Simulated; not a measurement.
**Charge state 0 of V_F in BaLiF3 (Pm-3m)**

Aim: the structure, spin and electronic states of V_F in BaLiF3 (Pm-3m) with charge 0. The model is a cell of 80 host atoms with 1 F taken out.

Main program and level: unnamed code; plane-wave PAW DFT, LDA; relaxation and single points of a defect supercell.

This is a report of a sequence of runs, with most program output left out.

**1. Set-up**

The cell holds 79 atoms: 16 Ba, 16 Li and 47 F. Its edges and angles: a = 10.997 Å, b = 10.997 Å, c = 10.997 Å, α = 60.0°, β = 60.0°, γ = 60.0°. It derives from BaLiF3 (space group Pm-3m). Nearest the centre at fractional (0.500, 0.250, 0.750): Li53 at 1.94 Å, Li14 at 1.94 Å, F57 at 2.75 Å, F59 at 2.75 Å, Ba52 at 2.75 Å, F56 at 2.75 Å, Ba70 at 2.75 Å, F58 at 2.75 Å.

Screening for the image-charge correction: ε∞ = 2.74, ε0 = 12.77, computed on the host (DFPT, LDA).

The cell's shortest repeat is 11.0 Å.

Spin is on, and the cell's moment is fixed at 1 μB.

**2. Relaxing the atoms, LDA**

The atoms start from small random displacements, which break the site symmetry. Forces are taken at one point at (¼, ¼, ¼). The electron count is odd, so at least one spin is unpaired; this run locks the moment at 1 μB.

File q0_M1.relax/input.yaml:

```yaml
crystal:
  lattice:
    - [0.0, 3.88799161, 3.88799161]
    - [3.88799161, 0.0, 3.88799161]
    - [3.88799161, 3.88799161, 0.0]
  atoms:
    - { symbol: Ba, position: [0.0, 0.0, 0.0] }
    - { symbol: Ba, position: [0.5, 0.5, 0.5] }
    - { symbol: Li, position: [0.25, 0.25, 0.25] }
    - { symbol: Li, position: [0.75, 0.75, 0.75] }
    - { symbol: F, position: [0.0, 0.5, 0.5] }
    - { symbol: F, position: [0.5, 0.0, 0.0] }
    - { symbol: F, position: [0.0, 0.0, 0.5] }
    - { symbol: F, position: [0.5, 0.5, 0.0] }
    - { symbol: F, position: [0.0, 0.5, 0.0] }
    - { symbol: F, position: [0.5, 0.0, 0.5] }
  supercell: [2, 2, 2]
  defects: [{ vacancy: 54 }]
basis:
  ecutwfc: 420
  xc_grid: 2
hamiltonian:
  xc: lda
kpoints:
  mp_grid: { grid: [1, 1, 1], shift: [0.25, 0.25, 0.25] }
magnetization:
  spin_polarized: true
  initial_magnetization: 1
  spin_locking: { lock_magnetization: hard }
scf:
  occupations: { method: fixed }
  max_iter: 80
output:
  forces: true
  charged_corrections: { epsilon: 2.74, static_epsilon: 12.77 }
relax:
  f_tol: 0.01
  max_steps: 80
  random_displacement: { seed: 1657 }
checkpoint:
  write: "../q0_M1.relax.run"
  compress: false
  write_wavefunctions: true
  write_every: 100000
```

Started as:

```sh
> dft run input.yaml --threads 4 --pin off --max-ram 6594MiB --backend cpu --events-out ev --progress --plain --runs-dir out
```

Elapsed: 3.8 min, on 4 threads of Arm Neoverse V1, shared host; peak memory 3.5 GiB; 15 min of CPU time.

Relaxation path:

```tsv
step	energy less that of the first step (eV)	largest force component (eV/Å)
1	0.0000	0.8036
2	-0.1969	1.2679
3	-1.1222	0.0272
4	-1.1223	0.0273
5	-1.1234	0.0172
6	-1.1238	0.0016
7	-1.1238	0.0016
```

The atoms that moved most (Å, from the sites as typed, ahead of the random displacement, the mean shift of all atoms taken out):

```tsv
atom	dx	dy	dz	length
Li53	-0.077	0.000	0.000	0.077
Li14	0.077	0.000	0.000	0.077
F55	-0.016	0.000	0.000	0.016
F26	0.016	0.000	0.000	0.016
F8	0.001	-0.001	0.014	0.014
F40	0.000	0.014	-0.001	0.014
F57	0.000	0.000	-0.014	0.014
F59	0.000	-0.014	0.000	0.014
```

The largest force component ends at 0.0016 eV/Å, within the tolerance of 0.01 eV/Å. The energy fell by 1.12 eV, counted from the randomly displaced start.

The atoms nearest to the centre after the run:

```tsv
atom	distance (Å)
Li53	2.018
Li14	2.025
F57	2.733
F59	2.735
F76	2.739
F58	2.740
F49	2.740
F56	2.741
F40	2.745
F8	2.746
Ba52	2.753
Ba70	2.758
Ba41	2.761
Ba12	2.766
```

**3. Single point on the relaxed structure**

This run also reports how far each state near the gap is spread, and the spin density at the nuclei.

File q0_M1.point/input.yaml:

```yaml
crystal:
  checkpoint: "../q0_M1.relax.run"
  host: checkpoint
basis:
  ecutwfc: 420
  xc_grid: 2
hamiltonian:
  xc: lda
kpoints:
  mp_grid: { grid: [1, 1, 1], shift: [0.25, 0.25, 0.25] }
magnetization:
  spin_polarized: true
  initial_magnetization: 1
  spin_locking: { lock_magnetization: hard }
scf:
  occupations: { method: fixed }
  max_iter: 80
output:
  forces: true
  eigenvalues: true
  charged_corrections:
    epsilon: 2.74
    static_epsilon: 12.77
    defect_position: [0.5, 0.25, 0.75]
  eigenstates: { localisation: true }
  populations: true
  efg: {}
checkpoint:
  write: "../q0_M1.point.run"
  compress: false
  write_wavefunctions: false
  write_every: 100000
```

Elapsed: 87 s, on 4 threads; peak memory 3.3 GiB; 5.7 min of CPU time.

States next to the filling edge at the first k-point, on the run's own zero (eigenstates.tsv). The participation number counts the atoms that a state is spread over, of 79; bands count from 0.

```tsv
spin	band	energy (eV)	occupation	participation	largest share on	share
down	262	5.154	1.00	42.1	F16	0.05
down	263	5.171	1.00	45.2	F45	0.03
down	264	5.189	1.00	44.1	F64	0.05
down	265	5.196	1.00	44.9	F35	0.03
down	266	5.294	1.00	47.7	F25	0.03
down	267	5.297	1.00	48.0	F25	0.03
down	268	11.870	0.00	20.9	Li14	0.09
down	269	12.226	0.00	45.0	Ba51	0.03
down	270	12.476	0.00	39.6	Li14	0.06
down	271	13.481	0.00	30.1	Ba12	0.09
down	272	13.486	0.00	38.0	Ba12	0.06
up	263	5.169	1.00	45.2	F45	0.03
up	264	5.187	1.00	44.1	F64	0.05
up	265	5.195	1.00	44.6	F35	0.04
up	266	5.292	1.00	47.3	F25	0.03
up	267	5.296	1.00	47.7	F25	0.03
up	268	11.118	1.00	11.3	Li14	0.16
up	269	12.199	0.00	45.0	Ba12	0.03
up	270	12.316	0.00	47.0	Ba1	0.04
up	271	13.370	0.00	23.4	Ba12	0.11
up	272	13.401	0.00	28.9	Ba12	0.08
up	273	13.530	0.00	39.5	Ba41	0.05
```

Under LDA at one point at (¼, ¼, ¼), the highest filled state is spin up, spread over 11 of 79 atoms, and the lowest empty one, 0.75 eV above it, is spin down, spread over 21 of 79 atoms.

Valence electrons by atom (Löwdin), nearest atoms first, with the excess over far atoms of the same element, which can also hold differences between inequivalent host sites (the log counts sites from 0):

```tsv
atom	distance from the centre (Å)	electrons	excess
Li53	2.02	2.381	0.064
Li14	2.02	2.381	0.064
F57	2.73	7.743	0.002
F59	2.74	7.743	0.002
F76	2.74	7.743	0.002
F58	2.74	7.743	0.002
F49	2.74	7.743	0.002
F56	2.74	7.743	0.002
```

The atoms' spheres hold 0.20 of the 1 μB, none over 0.04 μB.

Contact couplings A = (2/3) μ0 ge μB gN μN ρs / (2S h), for each element's most abundant magnetic isotope:

```tsv
atom	isotope	distance from the centre (Å)	contact spin density (e/Å³)	A (MHz)
F64	19F	5.50	0.310	193.3
Ba41	137Ba	2.76	2.11	156.5
Ba70	137Ba	2.76	2.11	156.5
Ba12	137Ba	2.77	1.88	139.5
Ba52	137Ba	2.75	1.88	139.4
F15	19F	5.49	0.180	112.1
F5	19F	5.49	0.0675	42.1
F35	19F	5.49	0.0675	42.1
F8	19F	2.75	0.0545	34.0
F59	19F	2.74	0.0545	34.0
```

**4. A variation**

The same structure is run with another model, to see what that does to the forces and levels; the change is named below.

File q0_M1.try0/input.yaml:

```yaml
crystal:
  lattice:
    - [0.0, 7.77598322, 7.77598322]
    - [7.77598322, 0.0, 7.77598322]
    - [7.77598322, 7.77598322, 0.0]
  atoms:
    - { symbol: Ba, position: [-0.00078796, 0.00010584, 0.00034601] }
    - { symbol: Ba, position: [0.24911792, 0.24979072, 0.25083804] }
[... 5 atom lines left out ...]
    - { symbol: F, position: [0.25001446, 0.25102734, -0.00050675] }
[... 5 atom lines left out ...]
    - { symbol: Li, position: [0.36926654, 0.3800597, 0.88034644] }
[... 25 atom lines left out ...]
    - { symbol: F, position: [0.25002189, 0.49920462, 0.75130672] }
[... 8 atom lines left out ...]
    - { symbol: F, position: [0.4983972, 0.25103839, -0.00054744] }
[... 2 atom lines left out ...]
    - { symbol: Ba, position: [0.75015205, 0.25008321, 0.75037194] }
    - { symbol: Li, position: [0.6291634, 0.12010702, 0.62038413] }
[... 2 atom lines left out ...]
    - { symbol: F, position: [0.50003975, 0.00098302, 0.74940533] }
    - { symbol: F, position: [0.74837923, 0.24917069, 0.50125074] }
    - { symbol: F, position: [0.50003451, 0.2491242, 0.50127772] }
    - { symbol: F, position: [0.74839273, 0.00096033, 0.7494464] }
[... 10 atom lines left out ...]
    - { symbol: Ba, position: [0.49921234, 0.50101498, 0.49943812] }
[... 5 atom lines left out ...]
    - { symbol: F, position: [0.49839524, 0.49916862, 0.75131516] }
[... 2 atom lines left out ...]
    - { symbol: F, position: [0.74891955, 0.50031848, 0.75055877] }
  host:
    repeats: [2, 2, 2]
    atoms:
      - { symbol: Ba, position: [0.0, 0.0, 0.0] }
      - { symbol: Ba, position: [0.5, 0.5, 0.5] }
      # ... 8 more atoms of the perfect host
basis:
  ecutwfc: 420
  xc_grid: 2
hamiltonian:
  xc: pbe
  pseudopotentials: { kind: paw, source: jth }
kpoints:
  mp_grid: { grid: [1, 1, 1], shift: [0.25, 0.25, 0.25] }
magnetization:
  spin_polarized: true
  initial_magnetization: 1
  spin_locking: { lock_magnetization: hard }
scf:
  occupations: { method: fixed }
  max_iter: 80
output:
  forces: true
  eigenvalues: true
  charged_corrections:
    epsilon: 2.74
    static_epsilon: 12.77
    defect_position: [0.5, 0.25, 0.75]
```

The job ended after 57 s (4 threads; peak memory 4 GiB; 3.7 min of CPU time).

The change under test: hamiltonian.pseudopotentials = {"kind": "paw", "source": "jth"} and hamiltonian.xc = "pbe" (was "lda"). Keys that steer the run, such as step limits, occupations and the start, can differ too, as the input shows.

With another functional, other potentials or another cell content the total energies don't compare. The largest force component is 0.185 eV/Å, against 0.002 at the end of the first run.

**5. Summary of results**

```yaml
charge: 0
total_moment: 1.00 μB, locked in the input
energy_gained_in_the_first_finished_relaxation_of_this_state_as_set_up: 1.12 eV, from the randomly displaced start
largest_displacement_from_the_ideal_sites: 0.08 Å
atoms_nearest_to_the_centre: Li 2.02, Li 2.02, F 2.73, F 2.74, F 2.74, F 2.74, F 2.74, F 2.74, F 2.74, F 2.75, Ba 2.75, Ba 2.76, Ba 2.76, Ba 2.77 Å
highest_filled_state_at_the_first_k_point: spin up, spread over 11 of 79 atoms
lowest_empty_state_at_the_first_k_point: 0.75 eV above it, spin down, spread over 21 of 79 atoms
largest_contact_hyperfine_coupling: 193 MHz (19F, F64)
```

In words: At charge 0 the cell relaxes by 1.12 eV from its start (a figure that depends in part on that start) in its first finished relaxation; after the last one (LDA) atoms stand up to 0.08 Å from the ideal sites; at the first k-point the highest filled state is spread over 11 of 79 atoms and the lowest empty one lies 0.75 eV above it. place-levels (LDA) holds charge 0 at 1 μB, and puts (+1/0) at 5.83 eV and (0/−1) at 6.56 eV above the valence top, with a gap of 6.66 eV. The energy fell by 1.124 eV from the randomly displaced start; against the sites as typed, Li53 ends farthest off, by 0.08 Å, once the mean shift is taken out. Keep in mind: one k-point off the zone centre stands for the whole zone; LDA makes the gap too small and tends to spread out bound carriers; spin–orbit coupling, which can matter with heavy atoms, is left out.

[Logs are printed without paths, hosts, clocks, repeated set-up lines and the standing remarks that a program may print on its own settings, such as how far it seeks lower states.]

[Hosts, paths, dates, database ids (printed as entryN), source tags and the programs' standing remarks are cut or masked in the printed files.]

[A defect's name tells the site on which it was built; relaxed atoms can leave that site.]

[For some hosts the program warned that the k-mesh of the response run may be too coarse for force constants and the static dielectric constant; such warnings are not shown here.]
